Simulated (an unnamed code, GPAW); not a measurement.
# TiTe2: what the settings do to the optical spectrum

Settings are changed, step by step, from a base run on TiTe2. The cell is first relaxed with the unnamed code.

Method: DFT, revPBE, plane-wave PAW (GPAW data sets), scalar-relativistic, RPA, optical limit, in GPAW 26.7.0.

Report form: the programs' logs are mostly left out.

## 1. Set-up

The cell holds 3 atoms: 2 Te and 1 Ti. Cell: a = 3.777 Å, b = 3.777 Å, c = 30.631 Å, α = 90.0°, β = 90.0°, γ = 60.0°. It derives from TiTe2. One layer cut from layered TiTe2. Vacuum lies along c. The height across the vacuum is the one that the program set for its solve, not the one typed.

## 2. Relaxation

Spectra hang on bond lengths, so the cell is first brought to its minimum.

This step: DFT, revPBE, plane-wave PAW, default files, scalar-relativistic, relaxation (unnamed code).

The input, input.yaml:

```yaml
crystal:
  lattice:
    - [3.777, 0.0, 0.0]
    - [1.8885, 3.27097795, 0.0]
    - [0.0, 0.0, 19.4153488]
  atoms:
    - { symbol: Te, position: [0.0, 0.0, 0.58795487] }
    - { symbol: Te, position: [0.66666667, 0.66666667, 0.41204513] }
    - { symbol: Ti, position: [0.33333333, 0.33333333, 0.5] }
  periodic: [true, true, false]
kpoints:
  mp_grid: { grid: [7, 7, 1] }
scf:
  occupations: { method: fermi_dirac, width: 0.05 }
hamiltonian:
  xc: revpbe
output:
  forces: true
  stress: true
relax:
  f_tol: 0.02
  max_steps: 50
  cell: {}
```

Command:

```bash
$ dft run input.yaml --threads 1 --pin off --max-ram 4096MiB --backend cpu --events-out ev --progress --plain --runs-dir out
```

Wall time 34 s (1 thread of Arm Neoverse V2, shared host); peak memory 0.54 GiB.

With the open boundary the program solves in a cell lengthened to 30.6 Å along the normal; volumes below are of that cell.

Step by step:

```
step  energy less that of the first step (eV)  largest force component (eV/Å)  volume (Å³)
   1                                   0.0000                          0.3286       378.43
   2                                   0.0100                          0.4253       381.12
   3                                  -0.0150                          0.0188       382.16
   4                                  -0.0153                          0.0058       383.23
   5                                  -0.0153                          0.0002       384.18
  6*                                  -0.0155                          0.0002       384.18
```

Relaxation steps marked * repeat the geometry before them on a plane-wave basis chosen anew for their cell, so energy and pressure can jump there. Relaxation step 2 was tried and not accepted.

The run keeps the 12 symmetry operations that it works with, so distortions that break them were not tested.

```
cell as run  before  after  change
      a (Å)   3.777  3.806  +0.8 %
      b (Å)   3.777  3.806  +0.8 %
```

The atoms that moved most (Å, along periodic axes as changes of fractional coordinates times the final cell, across vacuum about the mean position):

```
atom     dx     dy      dz  length
 Te2  0.000  0.000  -0.027   0.027
 Te1  0.000  0.000   0.027   0.027
```

Final coordinates:

```xyz
3
Lattice="3.8056 0.0000 0.0000 1.9028 3.2958 0.0000 0.0000 0.0000 30.6307" Properties=species:S:1:pos:R:3
Te    0.0000    0.0000   11.4422
Te    3.8056    2.1972    7.9731
Ti    1.9028    1.0986    9.7077
```

The relaxation ends with a largest force component of 2.4e-4 eV/Å.

## 3. Ground state

First the ground state: is it a metal or has it a gap?

This step: DFT, revPBE, plane-wave PAW (GPAW data sets), scalar-relativistic, ground state (GPAW 26.7.0).

The cell differs from the one that the last finished run ended in (c 30.631 → 19.415 Å).

The input, gs.py:

```python
from ase import Atoms
from ase.dft.bandgap import bandgap
from gpaw import GPAW, PW, FermiDirac

atoms = Atoms(['Te', 'Te', 'Ti'],
              cell=[[3.80562776, 0.00000000, 0.00000000],
                    [1.90281388, 3.29577032, 0.00000000],
                    [0.00000000, 0.00000000, 19.41534880]],
              scaled_positions=[[1.00000000, 0.00000000, 0.58933983],
                                [0.66666667, 0.66666667, 0.41066017],
                                [0.33333333, 0.33333333, 0.50000000]],
              pbc=[True, True, False])
atoms.calc = GPAW(mode=PW(450), xc='revPBE', kpts={'size': (7, 7, 1), 'gamma': True},
                  occupations=FermiDirac(0.05), maxiter=150, txt='gs.txt')
print('energy (eV)', atoms.get_potential_energy())
print('Fermi level (eV)', atoms.calc.get_fermi_level())
print('valence electrons', atoms.calc.get_number_of_electrons())
print('gap (eV)', bandgap(atoms.calc, output=None)[0])
print('direct gap (eV)', bandgap(atoms.calc, direct=True, output=None)[0])
atoms.calc.write('gs.gpw')
```

Command:

```bash
$ OMP_NUM_THREADS=1 python gs.py
```

Numbers from this step:

```
energy       : -14.26 eV
Fermi energy : -1.080 eV
electrons    : 24
```

There are states at the Fermi level within the smearing, so the occupations stay smeared and the carriers get a Drude term.

## 4. Bands for the response

At the fixed density, many empty bands are solved on the mesh of the response, since the spectrum sums over them.

This step: DFT, revPBE, plane-wave PAW (GPAW data sets), scalar-relativistic, bands at fixed density (GPAW 26.7.0).

The input, nscf.py:

```python
from ase.dft.bandgap import bandgap
from gpaw import GPAW, FermiDirac

calc = GPAW('gs.gpw').fixed_density(kpts={'size': (20, 20, 1), 'gamma': True}, nbands=57, convergence={'bands': 51},
                                    occupations=FermiDirac(0.05), txt='nscf.txt')
print('gap (eV)', bandgap(calc, output=None)[0])
print('direct gap (eV)', bandgap(calc, direct=True, output=None)[0])
print('top band over the Fermi level (eV)', min(calc.get_eigenvalues(kpt=k)[50] for k in range(len(calc.get_ibz_k_points()))) - calc.get_fermi_level())
calc.write('full.gpw', mode='all')
```

Command:

```bash
$ OMP_NUM_THREADS=1 python nscf.py
```

## 5. Dielectric function, RPA

Transitions between filled and empty bands, summed over the zone, give the optical response, so mesh, band count and broadening shape it.

The induced potential is part of this response.

This step: DFT, revPBE, plane-wave PAW (GPAW data sets), scalar-relativistic, RPA, optical limit (GPAW 26.7.0).

The input, df.py:

```python
from gpaw.response.df import DielectricFunction

df = DielectricFunction('full.gpw', frequencies={'type': 'nonlinear', 'domega0': 0.03, 'omega2': 8},
                        ecut=50,
                        eta=0.2,
                        nbands=51,
                        truncation='2D',
                        rate=0.03,
                        txt='df.txt')
for direction in ['x', 'z']:
    df.get_polarizability(xc='RPA', direction=direction, filename=f'df_{direction}.csv')
```

Command:

```bash
$ OMP_NUM_THREADS=1 python df.py
```

Read-outs, printed or worked out from the files:

| Item | Value |
| --- | --- |
| strongest absorbance peak | 7.805 eV |
| peak absorbance | 12.09 % |

The absorbance of the free sheet, E ∥ x by photon energy; read off at these points:

photon energy (eV), absorbance of the free sheet, E ∥ x (%) and a bar from the least value:
```
     0.50        5.2 ###
     0.72        8.6 #################
     1.00        7.4 ############
     1.50        4.7 #
     2.00        5.8 ######
     2.50        6.7 #########
     3.00       10.5 ########################
     3.14       11.1 ##########################
     3.50        9.8 #####################
     3.89       11.0 ##########################
     4.00       10.9 #########################
     4.50        8.6 #################
     5.00        6.0 ######
     5.50        5.7 #####
     6.00        5.6 #####
     6.50        8.9 ##################
     7.00        9.5 ####################
     7.50       11.2 ##########################
     7.79       12.1 ##############################
     8.00       11.3 ###########################
     8.50       10.5 ########################
     9.00        8.2 ###############
     9.50        7.8 ##############
    10.00        6.5 ########
    10.50        6.9 ##########
    11.00        5.5 ####
    11.50        5.7 #####
    12.00        5.4 ####
    12.50        5.0 ##
    13.00        4.6 #
    13.50        4.4 
    14.00        4.4 
    14.50        4.4
```

The most distinct maxima of the absorbance of the free sheet, E ∥ x lie at 0.72, 3.14, 3.89 and 7.79 eV, the highest at 7.79 eV.

## 6. Fewer bands

Transitions reach only as high as the empty bands summed, and the bands left out also lower the static response.

Edit df.py of step 5 so:

```diff
@@ -5,3 +5,3 @@
                         eta=0.2,
-                        nbands=51,
+                        nbands=25,
                         truncation='2D',
@@ -9,3 +9,3 @@
                         txt='df.txt')
-for direction in ['x', 'z']:
+for direction in ['x']:
     df.get_polarizability(xc='RPA', direction=direction, filename=f'df_{direction}.csv')
```

Command:

```bash
$ OMP_NUM_THREADS=1 python df.py
```

This step gave:

```
strongest absorbance peak : 3.887 eV
peak absorbance           : 11.08 %
```

The runs together. Absorbance of the free sheet against photon energy; read off at these points:

```
photon energy (eV)  base run (%)  fewer bands (%)
              0.50          5.18             5.17
              0.72          8.63             8.64
              1.00          7.38             7.42
              1.50          4.66             4.67
              2.00          5.85             5.85
              2.50          6.72             6.70
              3.00          10.5             10.5
              3.14          11.1             11.0
              3.50          9.83             9.81
              3.89          11.0             11.1
              4.00          10.9             10.9
              4.50          8.65             8.71
              5.00          6.01             6.04
              5.50          5.72                -
              6.00          5.64                -
              6.50          8.90                -
              7.00          9.53                -
              7.50          11.2                -
              7.79          12.1                -
              8.00          11.3                -
              8.50          10.5                -
              9.00          8.21                -
              9.50          7.85                -
             10.00          6.54                -
             10.50          6.89                -
             11.00          5.45                -
             11.50          5.70                -
             12.00          5.42                -
             12.50          5.00                -
             13.00          4.62                -
             13.50          4.37                -
             14.00          4.35                -
             14.50          4.40                -
```

Against step 5 (now bands 25), the peak absorbance goes from 12.1 % to 11.1 %.

## 7. Local-field cutoff, 20 eV

Local fields come from the short-wavelength part of the response; the cutoff sets how many plane waves describe it.

The input, df.py:

```python
from gpaw.response.df import DielectricFunction

df = DielectricFunction('full.gpw', frequencies={'type': 'nonlinear', 'domega0': 0.03, 'omega2': 8},
                        ecut=20,
                        eta=0.2,
                        nbands=51,
                        truncation='2D',
                        rate=0.03,
                        txt='df.txt')
for direction in ['z']:
    df.get_polarizability(xc='RPA', direction=direction, filename=f'df_{direction}.csv')
```

Command:

```bash
$ OMP_NUM_THREADS=1 python df.py
```

The local-field cutoff is low, so local fields may not be converged.

The runs together. The Im polarisability per area by photon energy; read off at these points:

```
photon energy (eV)  base run (Å)  local-field cutoff, 20 eV (Å)
               0.5        8.2e-4                         8.3e-4
               1.0       0.00178                        0.00182
               1.5       0.00375                        0.00400
               2.0       0.00807                        0.00847
               2.5       0.00802                        0.00819
               3.0       0.00854                        0.00867
               3.5        0.0109                         0.0110
               4.0        0.0126                         0.0126
               4.5        0.0172                         0.0173
               5.0        0.0320                         0.0322
               5.5        0.0688                         0.0693
               6.0        0.0746                         0.0750
               6.5        0.0822                         0.0826
               7.0        0.0858                         0.0853
               7.5        0.0801                         0.0797
               8.0        0.0978                         0.0978
               8.5         0.122                          0.125
               9.0         0.137                          0.138
               9.5         0.175                          0.178
              10.0         0.177                          0.175
              10.5         0.184                          0.183
              11.0         0.199                          0.193
              11.5         0.208                          0.199
              12.0         0.219                          0.212
              12.5         0.251                          0.245
              13.0         0.272                          0.266
              13.5         0.323                          0.311
              14.0         0.355                          0.340
              14.5         0.415                          0.402
```

## 8. Another setting tried

In this try the input is made faulty on purpose, to show what that does.

The input, df.py:

```python
from gpaw.response.df import DielectricFunction

df = DielectricFunction('full.gpw', frequencies={'type': 'nonlinear', 'domega0': 0.03, 'omega2': 8},
                        ecut=50,
                        eta=0.2,
                        nbands=51,
                        rate=0.03,
                        txt='df.txt')
for direction in ['z']:
    df.get_dielectric_function(xc='RPA', direction=direction, filename=f'df_{direction}.csv')
```

Command:

```bash
$ OMP_NUM_THREADS=1 python df.py
```

The run finished. A setting was moved off its sound value on purpose, so it serves as a test and not as the result.

The fault put into the input: no Coulomb truncation for a sheet.

The cure is to go back to the base run's input.

## 9. Broadening, 0.02 eV

Only the lines' width or shape changes, not the transitions.

The input, df.py:

```python
from gpaw.response.df import DielectricFunction

df = DielectricFunction('full.gpw', frequencies={'type': 'nonlinear', 'domega0': 0.03, 'omega2': 8},
                        ecut=50,
                        eta=0.02,
                        nbands=51,
                        truncation='2D',
                        rate=0.03,
                        txt='df.txt')
for direction in ['x']:
    df.get_polarizability(xc='RPA', direction=direction, filename=f'df_{direction}.csv')
```

Command:

```bash
$ OMP_NUM_THREADS=1 python df.py
```

The sum runs over mesh points 0.10 Å⁻¹ apart with no interpolation, so peaks are partly noise of the mesh, and the Drude plasma energy, a sum over the Fermi surface, isn't converged.

The absorbance of the free sheet has structure finer than the step of the table below, so its rows give means over 0.5 eV, whole bins alone (the curve runs from 0.305 to 15.0 eV). Peaks (eV: height): base run 0.72: 8.63, 3.14: 11.1, 3.89: 11.0, 7.79: 12.1; broadening, 0.02 eV 0.68: 23.3, 1.04: 15.5, 3.02: 16.0, 3.30: 13.4, 3.81: 15.0, 7.91: 15.6, 8.27: 12.5.

The runs together. Absorbance of the free sheet against photon energy; means over each step:

```
photon energy (eV)  base run (%)  broadening, 0.02 eV (%)
               1.0          7.23                     6.79
               1.5          4.91                     3.67
               2.0          5.78                     5.95
               2.5          6.83                     6.36
               3.0          10.1                     11.6
               3.5          10.2                     9.91
               4.0          10.6                     11.9
               4.5          8.54                     8.61
               5.0          6.18                     5.18
               5.5          5.66                     5.29
               6.0          5.93                     4.60
               6.5          8.74                     9.39
               7.0          9.61                     9.71
               7.5          11.1                     11.7
               8.0          11.5                     12.2
               8.5          10.3                     11.0
               9.0          8.42                     7.80
               9.5          7.86                     8.09
              10.0          6.69                     6.05
              10.5          6.71                     7.21
              11.0          5.56                     4.80
              11.5          5.66                     5.79
              12.0          5.44                     5.30
              12.5          4.95                     4.86
              13.0          4.58                     4.44
              13.5          4.38                     4.17
              14.0          4.37                     4.23
              14.5          4.38                     4.38
```

## 10. Results

| Property | Result |
| --- | --- |
| strongest absorbance peak | 7.80 eV |
| peak absorbance | 12.1 % |

What this shows: In the base run the highest peak of the absorbance, the carriers’ rise at the lowest energies apart, is 12.1 % of normally incident light, at 7.80 eV (E ∥ x, up to 15 eV). The carriers' damping of 0.03 eV is typed, not computed; it shapes the response at the lowest energies. Spin-orbit coupling is left out although heavy atoms are present. The sum runs over mesh points, so small or evenly spaced maxima can still be ripples of the mesh. GPAW gives the polarisability directly, with the Coulomb interaction cut off across the sheet. In this version of GPAW the matrix elements of the optical limit are incomplete, which can lower ε − 1 by up to a tenth where first-row anions or d states rule, and shift it by more in d metals. GPAW's carrier term has the form −ωp²/(ω + i·rate)², which damps like twice the rate and fails at low energy, so the curves leave the lowest energies out.

[Machine, clock and banner lines and Python warnings are left out of the logs.]

[Logs are printed without paths, hosts, clocks, repeated set-up lines and the standing remarks that a program may print on its own settings, such as how far it seeks lower states.]

[Hosts, paths, dates, database ids (printed as entryN), source tags and the programs' standing remarks are cut or masked in the printed files.]
